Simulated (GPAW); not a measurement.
**Energy-loss spectra of TiTe2 at finite momentum**

What would EELS show for TiTe2 at finite q?

Calculated with GPAW 26.7.0; DFT, LDA, plane-wave PAW (GPAW data sets), scalar-relativistic, RPA, finite momentum transfer.

## 1. Starting point

The structure is trigonal, space group P-3m1 (No. 164). Conventional cell: a = 3.777 Å, b = 3.777 Å, c = 6.498 Å, α = 90.00°, β = 90.00°, γ = 120.00°. Te has 3 Ti at 2.77 Å nearest. Nearest to Ti lie 6 Te at 2.77 Å. Farther neighbours and most contacts between anions are not listed.

## 2. Ground state

First the ground state: is it a metal or has it a gap?

This step: DFT, LDA, plane-wave PAW (GPAW data sets), scalar-relativistic, ground state (GPAW 26.7.0).

gs.py reads:

```python
from ase import Atoms
from ase.dft.bandgap import bandgap
from gpaw import GPAW, PW, FermiDirac

atoms = Atoms(['Te', 'Te', 'Ti'],
              cell=[[3.777000000004, 0.000000000000, 0.000000000000],
                    [-1.888500000002, 3.270977950097, 0.000000000000],
                    [0.000000000000, 0.000000000000, 6.498000000000]],
              scaled_positions=[[0.333333333333, 0.666666666667, 0.737200000000],
                                [0.666666666667, 0.333333333333, 0.262800000000],
                                [0.000000000000, 0.000000000000, 0.000000000000]],
              pbc=[True, True, True])
atoms.calc = GPAW(mode=PW(450), xc='LDA', kpts={'size': (9, 9, 4), 'gamma': True},
                  occupations=FermiDirac(0.05), maxiter=150, txt='gs.txt')
print('energy (eV)', atoms.get_potential_energy())
print('Fermi level (eV)', atoms.calc.get_fermi_level())
print('valence electrons', atoms.calc.get_number_of_electrons())
print('gap (eV)', bandgap(atoms.calc, output=None)[0])
print('direct gap (eV)', bandgap(atoms.calc, direct=True, output=None)[0])
atoms.calc.write('gs.gpw')
```

The run is started by

```
$ OMP_NUM_THREADS=1 python gs.py
```

Numbers of over 12 decimals in the logs are rounded to 6 here.

The program printed:

```text
__  _  _
 | _ |_)|_||  |
 |__||  | ||/\| - 26.7.0

Versions:
  Python: 3.12.14
  ASE:    3.29.0
  Numpy:  2.5.5
  Scipy:  1.18.1
  Libxc:  7.0.0

Input parameters:
  mode=PW(ecut=450.000000),
  kpts=MonkhorstPack(size=(9, 9, 4), gamma=True),
  maxiter=150,
  occupations=Occupations(name='fermi-dirac', width=0.05, fixmagmom=False),
  xc=XC(name='LDA')

Diagonalizing LCAO Hamiltonian
Converting LCAO to pw mode

[...]
| band index |      eig [eV] | occ [0-2] |
|          0 |       -50.532 |     2.000 |
|          1 |       -27.104 |     2.000 |
|          2 |       -27.104 |     2.000 |
[...]
|         16 |         9.405 |     0.000 |
|        ... |               |           |
|         18 |        12.107 |     0.000 |

No gap
No difference between direct/indirect transitions

--- standard output ---
energy (eV) -17.309826
Fermi level (eV) 6.332472
valence electrons 24.0
gap (eV) 0.0
direct gap (eV) 0.0
[key lines of the parts left out:]
Converged in 10 steps
Free energy:     -17.315929
dipole moment: (-6.030145, -10.444517, -20.748678)  # |e|*Ang
```

It took 21 s on 1 thread of Arm Neoverse V1, shared host; peak memory 0.17 GiB.

Read-outs, printed or worked out from the files:

| Item | Value |
| --- | --- |
| energy | -17.31 eV |
| Fermi energy | 6.332 eV |
| electrons | 24 |

There are states at the Fermi level within the smearing, so the occupations stay smeared.

## 3. Bands for the response

The response needs many more empty bands than the density does.

This step: DFT, LDA, plane-wave PAW (GPAW data sets), scalar-relativistic, bands at fixed density (GPAW 26.7.0).

nscf.py reads:

```python
from ase.dft.bandgap import bandgap
from gpaw import GPAW, FermiDirac

calc = GPAW('gs.gpw').fixed_density(kpts={'size': (16, 16, 8), 'gamma': True}, nbands=57, convergence={'bands': 51},
                                    occupations=FermiDirac(0.05), txt='nscf.txt')
print('gap (eV)', bandgap(calc, output=None)[0])
print('direct gap (eV)', bandgap(calc, direct=True, output=None)[0])
print('top band over the Fermi level (eV)', min(calc.get_eigenvalues(kpt=k)[50] for k in range(len(calc.get_ibz_k_points()))) - calc.get_fermi_level())
calc.write('full.gpw', mode='all')
```

The run is started by

```
$ OMP_NUM_THREADS=1 python nscf.py
```

The program printed:

```text
Diagonalizing LCAO Hamiltonian
Converting LCAO to pw mode
convergence criteria:
- Maximum integral of absolute [eigenst]ate change: 4e-08 eV^2 / valence electron
maximum number of iterations: 150

SCF iterations
|iter     |      energy | eigst |  dens |
|iter:   1||             | +3.56 |       |
|iter:   2||             | +2.29 |       |
|iter:   3||             | +1.31 |       |
[...]
|iter:  14||             | -7.00 |       |
|iter:  15||             | -7.34 |       |
|iter:  16||             | -7.63c|       |
SCF steps: 16
  __  _  _
 | _ |_)|_||  |
 |__||  | ||/\| - 26.7.0

Versions:
  Python: 3.12.14
  ASE:    3.29.0
  Numpy:  2.5.5
  Scipy:  1.18.1
  Libxc:  7.0.0

Input parameters:
  mode=PW(ecut=450.000000),
  convergence={'bands': 51},
  gpts=array([20, 20, 32]),
  kpts=MonkhorstPack(size=(16, 16, 8), gamma=True),
  maxiter=150,
  nbands=57,
  occupations=Occupations(name='fermi-dirac', width=0.05, fixmagmom=False),
  parallel={},
  xc=XC(name='LDA')

--- standard output ---
gap (eV) 0.0
direct gap (eV) 0.0
top band over the Fermi level (eV) 26.332807
```

It took 7.1 min on 1 thread; peak memory 0.58 GiB.

## 4. Loss at finite momentum

The inverse dielectric function at finite momentum is what electrons and inelastic X-rays measure.

This step: DFT, LDA, plane-wave PAW (GPAW data sets), scalar-relativistic, RPA, finite momentum transfer (GPAW 26.7.0).

eels.py reads:

```python
import numpy as np
from gpaw.response.df import DielectricFunction

df = DielectricFunction('full.gpw', frequencies={'type': 'nonlinear', 'domega0': 0.03, 'omega2': 8},
                        ecut=50,
                        eta=0.15,
                        nbands=51,
                        txt='df.txt')
for i, q_c in enumerate([[0.0625000000, 0.0625000000, 0.0000000000], [0.1875000000, 0.1875000000, 0.0000000000], [0.3125000000, 0.3125000000, 0.0000000000], [0.5000000000, 0.5000000000, 0.0000000000], [0.7500000000, 0.7500000000, 0.0000000000], [1.0000000000, 1.0000000000, 0.0000000000]]):
    df.get_eels_spectrum(xc='RPA', q_c=np.array(q_c), filename=f'eels_{i}.csv')
```

The run is started by

```
$ OMP_NUM_THREADS=1 python eels.py
```

The program printed:

```text
Using integrator: PointIntegrator
NonLinearFrequencyDescriptor(from 0.000 to 89.005 eV, 530 points)
Nonperiodic BCs:  [False False False]
Using integrator: PointIntegrator
NonLinearFrequencyDescriptor(from 0.000 to 89.005 eV, 530 points)
Nonperiodic BCs:  [False False False]
Using integrator: PointIntegrator

Calculating chi0 body with:
    Ground state adapter containing:
    Number of spins: 1
    Number of kpoints: 2048
    Number of irreducible kpoints: 213
    Number of completely occupied states: 9
    Number of partially occupied states: 13

    Linear response parametrization:
    q_c: [0.0625, 0.0625, 0.0]
    Number of frequency points: 530
    Planewave cutoff: 50.0
    Number of bands: 51
    Number of planewaves: 65
    Broadening (eta): 0.15

Integrating chi0 body.

Symmetries of q_c:
    Direct symmetries (Uq -> q): 2
    Indirect symmetries (TUq -> q): 0
In total 2 allowed symmetries.

1040 groups of equivalent kpoints. 49.21875% reduction.

Integral kind: spectral function
```

The job ended after 8.3 min (1 thread; peak memory 0.38 GiB).

This step gave:

* centre of weight of the strongest loss peak in the window: 18.36 eV

The loss function −Im 1/ε(q,E) has structure finer than the step of the table below, so its rows give means over 2 eV, whole bins alone (the curve runs from 0 to 26.3 eV). Peaks (eV: height): q = 0.21 Å⁻¹ 18.2: 3.45; q = 0.62 Å⁻¹ 18.4: 2.50; q = 1.04 Å⁻¹ 22.6: 1.76; q = 2.50 Å⁻¹ 25.9: 0.390.

The momentum lies along (0.50, 0.87, 0.00); shown as far as the bands summed reach, 26 eV. Table of loss function −Im 1/ε(q,E) by energy loss; means over each step:

| energy loss (eV) | q = 0.21 Å⁻¹ | q = 0.62 Å⁻¹ | q = 1.04 Å⁻¹ | q = 1.66 Å⁻¹ | q = 2.50 Å⁻¹ |
| --- | --- | --- | --- | --- | --- |
| 2 | 0.0660 | 0.0480 | 0.0370 | 0.0272 | 0.0198 |
| 4 | 0.118 | 0.0953 | 0.0790 | 0.0639 | 0.0482 |
| 6 | 0.222 | 0.186 | 0.118 | 0.0730 | 0.0508 |
| 8 | 0.199 | 0.240 | 0.224 | 0.134 | 0.0659 |
| 10 | 0.306 | 0.280 | 0.276 | 0.190 | 0.111 |
| 12 | 0.530 | 0.401 | 0.379 | 0.233 | 0.144 |
| 14 | 0.802 | 0.595 | 0.537 | 0.372 | 0.154 |
| 16 | 1.43 | 1.02 | 0.617 | 0.426 | 0.149 |
| 18 | 3.04 | 2.12 | 0.827 | 0.431 | 0.177 |
| 20 | 2.05 | 2.09 | 1.27 | 0.535 | 0.223 |
| 22 | 0.959 | 1.42 | 1.63 | 0.577 | 0.260 |
| 24 | 0.618 | 0.873 | 1.45 | 0.690 | 0.325 |

## 5. Loss with ALDA

ALDA on top of RPA lets exchange and correlation respond too.

This step: DFT, LDA, plane-wave PAW (GPAW data sets), scalar-relativistic, linear-response TDDFT with the ALDA kernel, finite momentum transfer (GPAW 26.7.0).

eels.py reads:

```python
import numpy as np
from gpaw.response.df import DielectricFunction

df = DielectricFunction('full.gpw', frequencies={'type': 'nonlinear', 'domega0': 0.03, 'omega2': 8},
                        ecut=50,
                        eta=0.15,
                        nbands=51,
                        txt='df.txt')
for i, q_c in enumerate([[0.2500000000, 0.0000000000, 0.0000000000], [0.5000000000, 0.0000000000, 0.0000000000]]):
    df.get_eels_spectrum(xc='ALDA', q_c=np.array(q_c), filename=f'eels_{i}.csv')
```

The run is started by

```
$ OMP_NUM_THREADS=1 python eels.py
```

The program printed:

```text
Using integrator: PointIntegrator
NonLinearFrequencyDescriptor(from 0.000 to 89.005 eV, 530 points)
Nonperiodic BCs:  [False False False]
Using integrator: PointIntegrator
NonLinearFrequencyDescriptor(from 0.000 to 89.005 eV, 530 points)
Nonperiodic BCs:  [False False False]
Using integrator: PointIntegrator

Calculating chi0 body with:
    Ground state adapter containing:
    Number of spins: 1
    Number of kpoints: 2048
    Number of irreducible kpoints: 213
    Number of completely occupied states: 9
    Number of partially occupied states: 13

    Linear response parametrization:
    q_c: [0.25, 0.0, 0.0]
    Number of frequency points: 530
    Planewave cutoff: 50.0
    Number of bands: 51
    Number of planewaves: 62
    Broadening (eta): 0.15

Integrating chi0 body.

Symmetries of q_c:
    Direct symmetries (Uq -> q): 2
    Indirect symmetries (TUq -> q): 0
In total 2 allowed symmetries.

1088 groups of equivalent kpoints. 46.875% reduction.

Integral kind: spectral function
```

The job ended after 2.9 min (1 thread; peak memory 0.84 GiB).

Numbers from this step:

```
centre of weight of the strongest loss peak in the window : 18.59 eV
```

The momentum lies along (0.87, 0.50, 0.00); shown as far as the bands summed reach, 26 eV. Loss function −Im 1/ε(q,E) against energy loss; read off at these points:

| energy loss (eV) | q = 0.48 Å⁻¹ | q = 0.96 Å⁻¹ |
| --- | --- | --- |
| 0.0 | 0 | 0 |
| 1.0 | 0.0188 | 0.00982 |
| 2.0 | 0.0514 | 0.0367 |
| 3.0 | 0.0781 | 0.0732 |
| 4.0 | 0.107 | 0.101 |
| 5.0 | 0.160 | 0.159 |
| 6.0 | 0.227 | 0.206 |
| 7.0 | 0.245 | 0.240 |
| 8.0 | 0.191 | 0.236 |
| 9.0 | 0.208 | 0.216 |
| 10.0 | 0.273 | 0.263 |
| 11.0 | 0.350 | 0.328 |
| 12.0 | 0.451 | 0.360 |
| 13.0 | 0.554 | 0.436 |
| 14.0 | 0.658 | 0.539 |
| 15.0 | 0.854 | 0.637 |
| 16.0 | 1.26 | 0.734 |
| 17.0 | 1.87 | 0.984 |
| 18.0 | 2.96 | 1.36 |
| 18.3 | 3.09 | 1.39 |
| 19.0 | 2.70 | 1.41 |
| 20.0 | 2.09 | 1.68 |
| 21.0 | 1.57 | 1.79 |
| 21.3 | 1.54 | 1.82 |
| 22.0 | 1.21 | 1.79 |
| 23.0 | 0.922 | 1.57 |
| 24.0 | 0.693 | 1.21 |
| 25.0 | 0.511 | 0.852 |
| 26.0 | 0.371 | 0.603 |

The loss function −Im 1/ε(q,E) (q = 0.48 Å⁻¹) has its highest peak at 18.3 eV.

## 6. Summary of results

| Quantity | Value |
| --- | --- |
| centre of weight of the strongest loss peak in the window (loss at finite momentum, q = 0.21 per Å) | 18.4 eV |
| centre of weight of the strongest loss peak in the window (loss with ALDA, q = 0.48 per Å) | 18.6 eV |

What this shows: At q = 0.21 Å⁻¹ the loss function has distinct maxima near 18.2 eV. Heights and fine structure depend on the k-mesh and the broadening typed. Spin-orbit coupling is left out although heavy atoms are present. The window ends at 26 eV, and stronger loss can lie above it. 

[Machine, clock and banner lines and Python warnings are left out of the logs.]

[Logs are printed without paths, hosts, clocks, repeated set-up lines and the standing remarks that a program may print on its own settings, such as how far it seeks lower states.]

[Hosts, paths, dates, database ids (printed as entryN), source tags and the programs' standing remarks are cut or masked in the printed files.]
